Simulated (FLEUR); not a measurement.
# FeCo (Wairauite): which magnetic order is lowest, part 2 of 2

Does FeCo (Wairauite) prefer parallel or opposed moments?

FLEUR MaX-R8.1; PBE; all-electron FLAPW, Dirac cores, scalar-relativistic bands.

So far, largest spin moment in the muffin-tin sphere (μB): step 2 (run 1 (ferro ++)) 2.85; step 3 (run 2 (antiferro q=(0,1/2,1/2) +-+-)) 2.77; step 4 (start 3: ferri +-) 2.85; step 5 (run 4 (antiferro q=(0,0,1/2) +-+-)) 2.86.

## Step 6: Order 5, typed as no spin polarisation

Without spin polarisation no moment can form, so the difference from the other runs is what forming moments gains.

The k list default-1 (kpts.xml, not shown) is a Γ-centred 10×10×10 mesh.

inp.xml

```
<?xml version="1.0" encoding="UTF-8" standalone="no"?>
<fleurInput fleurInputVersion="0.39">
   <comment>
      FeCo
   </comment>
   <calculationSetup>
      <cutoffs Kmax="3.6" Gmax="10.8" GmaxXC="10.8" numbands="0"/>
      <scfLoop itmax="90" minDistance="0.00002" maxIterBroyd="15" imix="Anderson" alpha="0.05" precondParam="0.0" spinf="2.0" sdNocoIR="T"/>
      <coreElectrons ctail="T" frcor="F" kcrel="0" coretail_lmax="0"/>
      <xcFunctional name="pbe" relativisticCorrections="F"/>
      <magnetism jspins="1"/>
      <soc l_soc="F" theta="0.0" phi="0.0" spav="F"/>
      <expertModes spex="0" secvar="F"/>
      <geometryOptimization l_f="F" forcealpha="1.0" forcemix="BFGS" epsdisp="0.00001" epsforce="0.00001"/>
      <ldaU l_linMix="F" mixParam="0.05" spinf="1.0"/>
   </calculationSetup>
   <cell>
      <bzIntegration valenceElectrons="33.0" mode="hist" fermiSmearingEnergy="0.00110248">
         <kPointListSelection listName="default-1"/>
         <xi:include xmlns:xi="http://www.w3.org/2001/XInclude" href="kpts.xml"> </xi:include>
      </bzIntegration>
      <xi:include xmlns:xi="http://www.w3.org/2001/XInclude" href="sym.xml"> </xi:include>
      <bulkLattice scale="1.0">
         <bravaisMatrix>
            <row-1>    5.3989475379821998     0.0000000000000000     0.0000000000000000</row-1>
            <row-2>    0.0000000000000000     5.3989475379821998     0.0000000000000000</row-2>
            <row-3>    0.0000000000000000     0.0000000000000000     5.3989475379821998</row-3>
         </bravaisMatrix>
      </bulkLattice>
   </cell>
   <atomSpecies>
      <species name="Iron (Fe)" element="Fe" atomicNumber="26">
         <mtSphere radius="2.28" gridPoints="753" logIncrement="0.016"/>
         <atomicCutoffs lmax="8" lnonsphr="6"/>
         <electronConfig flipSpins="F">
            <coreConfig>(1s1/2) (2s1/2) (2p1/2) (2p3/2)</coreConfig>
            <valenceConfig>(3s1/2) (3p1/2) (3p3/2) (4s1/2) (3d3/2) (3d5/2)</valenceConfig>
            <stateOccupation state="(3d3/2)" spinUp="1.200000" spinDown="1.200000"/>
            <stateOccupation state="(3d5/2)" spinUp="1.800000" spinDown="1.800000"/>
         </electronConfig>
         <energyParameters s="4" p="4" d="3" f="4"/>
         <lo type="SCLO" l="0" n="3" eDeriv="0"/>
         <lo type="SCLO" l="1" n="3" eDeriv="0"/>
      </species>
      <species name="Cobalt (Co)" element="Co" atomicNumber="27">
         <mtSphere radius="2.28" gridPoints="753" logIncrement="0.016"/>
         <atomicCutoffs lmax="8" lnonsphr="6"/>
         <electronConfig flipSpins="F">
            <coreConfig>(1s1/2) (2s1/2) (2p1/2) (2p3/2)</coreConfig>
            <valenceConfig>(3s1/2) (3p1/2) (3p3/2) (4s1/2) (3d3/2) (3d5/2)</valenceConfig>
            <stateOccupation state="(3d3/2)" spinUp="1.400000" spinDown="1.400000"/>
            <stateOccupation state="(3d5/2)" spinUp="2.100000" spinDown="2.100000"/>
         </electronConfig>
         <energyParameters s="4" p="4" d="3" f="4"/>
         <lo type="SCLO" l="0" n="3" eDeriv="0"/>
         <lo type="SCLO" l="1" n="3" eDeriv="0"/>
      </species>
   </atomSpecies>
   <atomGroups>
      <atomGroup species="Iron (Fe)">
         <relPos label="                   1">1.000/2.000 1.000/2.000 1.000/2.000</relPos>
         <force calculate="T" relaxXYZ="TTT"/>
      </atomGroup>
      <atomGroup species="Cobalt (Co)">
         <relPos label="                   2">.0000000000 .0000000000 .0000000000</relPos>
         <force calculate="T" relaxXYZ="TTT"/>
      </atomGroup>
   </atomGroups>
   <output dos="F" band="F" slice="F">
      <bandDOS minEnergy="-.5*Htr" maxEnergy="0.5*Htr" sigma="0.015" storeEVData="T"/>
      <plotting iplot="0" polar="F">
         <plot TwoD="T" vec1="  1.0  0.0  0.0" vec2="  0.0  1.0  0.0" vec3="  0.0  0.0  1.0" zero="  0.0  0.0  0.0" file="plot"/>
      </plotting>
      <moessbauerParams electricFieldGradient="F" isomerShift="F" coreHyperfine="F" valenceHyperfine="F"/>
   </output>
</fleurInput>
```

crystal.txt

```
FeCo
&input film=F cartesian=F /
2.85700000000  0.00000000000  0.00000000000
0.00000000000  2.85700000000  0.00000000000
0.00000000000  0.00000000000  2.85700000000
1.8897261246
1.0 1.0 1.0

2
26 0.50000000000  0.50000000000  0.50000000000
27 0.00000000000  0.00000000000  0.00000000000

&kpt div1=10 div2=10 div3=10 gamma=T /
```

Run with:

```
$ OMP_NUM_THREADS=1 inpgen -f crystal.txt > inpgen.log  # inp.xml is then edited as shown
$ OMP_NUM_THREADS=1 mpirun -n 4 fleur_MPI > fleur.log
```

Elapsed: 4.5 s, on 4 MPI ranks of AMD EPYC 9R45, shared host; peak memory 0.19 GiB.

Numbers from this step:

```yaml
free_energy: -72552.0286 eV
program_s_band_gap_on_this_mesh_in_a_metal_only_a_level_spacing: 0.007576 eV
final_state: non-magnetic (no spin polarisation)
```

It lies 622 meV a seeded atom over the first start.

## Step 7: Ranking

Free energies are divided by the number of seeded atoms, so that cells of unlike size compare. Wavevectors q in the names are fractions of the primitive cell's reciprocal vectors.

Orders:

```tsv
start	final state	typed order kept	energy over the lowest (meV a seeded atom)	largest sphere moment (μB)	net moment (μB a primitive cell)	mesh matched	CPU time (s)
ferro ++	ferromagnetic	yes	0	2.853	4.557	yes	31.83
antiferro q=(0,1/2,1/2) +-+-	antiferromagnetic	yes	292.7	2.772	0	yes	400.8
ferri +-	ferromagnetic	no	1.21e-4	2.853	4.557	yes	47.96
antiferro q=(0,0,1/2) +-+-	antiferromagnetic	yes	240.1	2.864	0	yes	193
no spin polarisation	non-magnetic	-	622.1	0	0	yes	16.99
```

## Step 8: Spin–orbit coupling, moments along [001]

Spin–orbit coupling ties the spins to the lattice and lets orbital moments form.

A new self-consistent run of the start ferro ++, with the moments along z.

inp.xml

```
<?xml version="1.0" encoding="UTF-8" standalone="no"?>
<fleurInput fleurInputVersion="0.39">
   <comment>
      FeCo
   </comment>
   <calculationSetup>
      <cutoffs Kmax="3.6" Gmax="10.8" GmaxXC="10.8" numbands="73"/>
      <scfLoop itmax="90" minDistance="0.00002" maxIterBroyd="15" imix="Anderson" alpha="0.05" precondParam="0.0" spinf="2.0" sdNocoIR="T"/>
      <coreElectrons ctail="T" frcor="F" kcrel="0" coretail_lmax="0"/>
      <xcFunctional name="pbe" relativisticCorrections="F"/>
      <magnetism jspins="2"/>
      <soc l_soc="T" theta="0.0" phi="0.0" spav="F"/>
      <expertModes spex="0" secvar="F"/>
      <geometryOptimization l_f="F" forcealpha="1.0" forcemix="BFGS" epsdisp="0.00001" epsforce="0.00001"/>
      <ldaU l_linMix="F" mixParam="0.05" spinf="1.0"/>
   </calculationSetup>
   <cell>
      <bzIntegration valenceElectrons="33.0" mode="hist" fermiSmearingEnergy="0.00110248">
         <kPointListSelection listName="default-1"/>
         <xi:include xmlns:xi="http://www.w3.org/2001/XInclude" href="kpts.xml"> </xi:include>
      </bzIntegration>
      <xi:include xmlns:xi="http://www.w3.org/2001/XInclude" href="sym.xml"> </xi:include>
      <bulkLattice scale="1.0">
         <bravaisMatrix>
            <row-1>    5.3989475379821998     0.0000000000000000     0.0000000000000000</row-1>
            <row-2>    0.0000000000000000     5.3989475379821998     0.0000000000000000</row-2>
            <row-3>    0.0000000000000000     0.0000000000000000     5.3989475379821998</row-3>
         </bravaisMatrix>
      </bulkLattice>
   </cell>
   <atomSpecies>
      <species name="Iron (Fe) 2.801" element="Fe" atomicNumber="26">
         <mtSphere radius="2.28" gridPoints="753" logIncrement="0.016"/>
         <atomicCutoffs lmax="8" lnonsphr="6"/>
         <electronConfig flipSpins="F">
            <coreConfig>(1s1/2) (2s1/2) (2p1/2) (2p3/2)</coreConfig>
            <valenceConfig>(3s1/2) (3p1/2) (3p3/2) (4s1/2) (3d3/2) (3d5/2)</valenceConfig>
            <stateOccupation state="(3d3/2)" spinUp="1.4005" spinDown="0.9995"/>
            <stateOccupation state="(3d5/2)" spinUp="3.0" spinDown="0.6"/>
         </electronConfig>
         <energyParameters s="4" p="4" d="3" f="4"/>
         <lo type="SCLO" l="0" n="3" eDeriv="0"/>
         <lo type="SCLO" l="1" n="3" eDeriv="0"/>
      </species>
      <species name="Cobalt (Co2.000" element="Co" atomicNumber="27">
         <mtSphere radius="2.28" gridPoints="753" logIncrement="0.016"/>
         <atomicCutoffs lmax="8" lnonsphr="6"/>
         <electronConfig flipSpins="F">
            <coreConfig>(1s1/2) (2s1/2) (2p1/2) (2p3/2)</coreConfig>
            <valenceConfig>(3s1/2) (3p1/2) (3p3/2) (4s1/2) (3d3/2) (3d5/2)</valenceConfig>
            <stateOccupation state="(3d3/2)" spinUp="1.5" spinDown="1.3"/>
            <stateOccupation state="(3d5/2)" spinUp="3.0" spinDown="1.2"/>
         </electronConfig>
         <energyParameters s="4" p="4" d="3" f="4"/>
         <lo type="SCLO" l="0" n="3" eDeriv="0"/>
         <lo type="SCLO" l="1" n="3" eDeriv="0"/>
      </species>
   </atomSpecies>
   <atomGroups>
      <atomGroup species="Iron (Fe) 2.801">
         <relPos label="                   1">1.000/2.000 1.000/2.000 1.000/2.000</relPos>
         <force calculate="T" relaxXYZ="TTT"/>
      </atomGroup>
      <atomGroup species="Cobalt (Co2.000">
         <relPos label="                   2">.0000000000 .0000000000 .0000000000</relPos>
         <force calculate="T" relaxXYZ="TTT"/>
      </atomGroup>
   </atomGroups>
   <output dos="F" band="F" slice="F">
      <bandDOS minEnergy="-.5*Htr" maxEnergy="0.5*Htr" sigma="0.015" storeEVData="T"/>
      <plotting iplot="0" polar="F">
         <plot TwoD="T" vec1="  1.0  0.0  0.0" vec2="  0.0  1.0  0.0" vec3="  0.0  0.0  1.0" zero="  0.0  0.0  0.0" file="plot"/>
      </plotting>
      <moessbauerParams electricFieldGradient="F" isomerShift="F" coreHyperfine="F" valenceHyperfine="F"/>
   </output>
</fleurInput>
```

crystal.txt

```
FeCo
&input film=F cartesian=F /
2.85700000000  0.00000000000  0.00000000000
0.00000000000  2.85700000000  0.00000000000
0.00000000000  0.00000000000  2.85700000000
1.8897261246
1.0 1.0 1.0

2
26 0.50000000000  0.50000000000  0.50000000000 : 2.801
27 0.00000000000  0.00000000000  0.00000000000 : 2.000

&soc 0.0000000 0.0000000 /
&kpt div1=10 div2=10 div3=10 gamma=T /
```

It took 48 s on 4 MPI ranks; peak memory 0.36 GiB; 3.2 min of CPU time.

Read from the output:

```
free energy                                                       : -72553.3088 eV
program's band gap on this mesh (in a metal only a level spacing) : 0 eV
magnetization                                                     : 4.553 μB
final state                                                       : ferromagnetic
largest moment                                                    : 2.850 μB
orbital moment along the spin                                     : 0.0548 μB
```

Orbital moment in the sphere, along the spin axis by atom:

```tsv
atom	orbital moment in the sphere, along the spin axis (μB)
Fe1	0.0548
Co2	0.0686
```

## Step 9: Outcome

| Property | Result |
| --- | --- |
| lowest state found | ferromagnetic (typed ferro ++) |
| largest site spin moment | 2.85 μB |
| next finished state | antiferromagnetic, 240 meV a seeded atom higher |
| energy gained by spin polarisation | 622 meV a seeded atom |
| orbital moment on the atom of largest spin, along its spin (spin–orbit run) | 0.0548 μB |

In words: The lowest state found is ferromagnetic, reached from the start ferro ++, with moments up to 2.85 μB. The next finished state costs 240 meV a seeded atom. 1 start left the typed pattern (a sign turned, or a seeded moment died or shrank under 0.15 μB), so such an energy belongs to the state reached, not the one typed. The orbital moment is parallel to the spin. This is the lowest of 5 finished starts, no proof of the ground state.

[Logs and program files are shortened in this print: banners, set-up blocks, solver, clock and traceback lines can be left out without a mark of their own.]

[Logs are printed without paths, hosts, clocks, repeated set-up lines and the standing remarks that a program may print on its own settings, such as how far it seeks lower states.]

[Hosts, paths, dates, database ids (printed as entryN), source tags and the programs' standing remarks are cut or masked in the printed files.]

[Where a cell is said to come from a database of computed structures, the database is the Materials Project.]
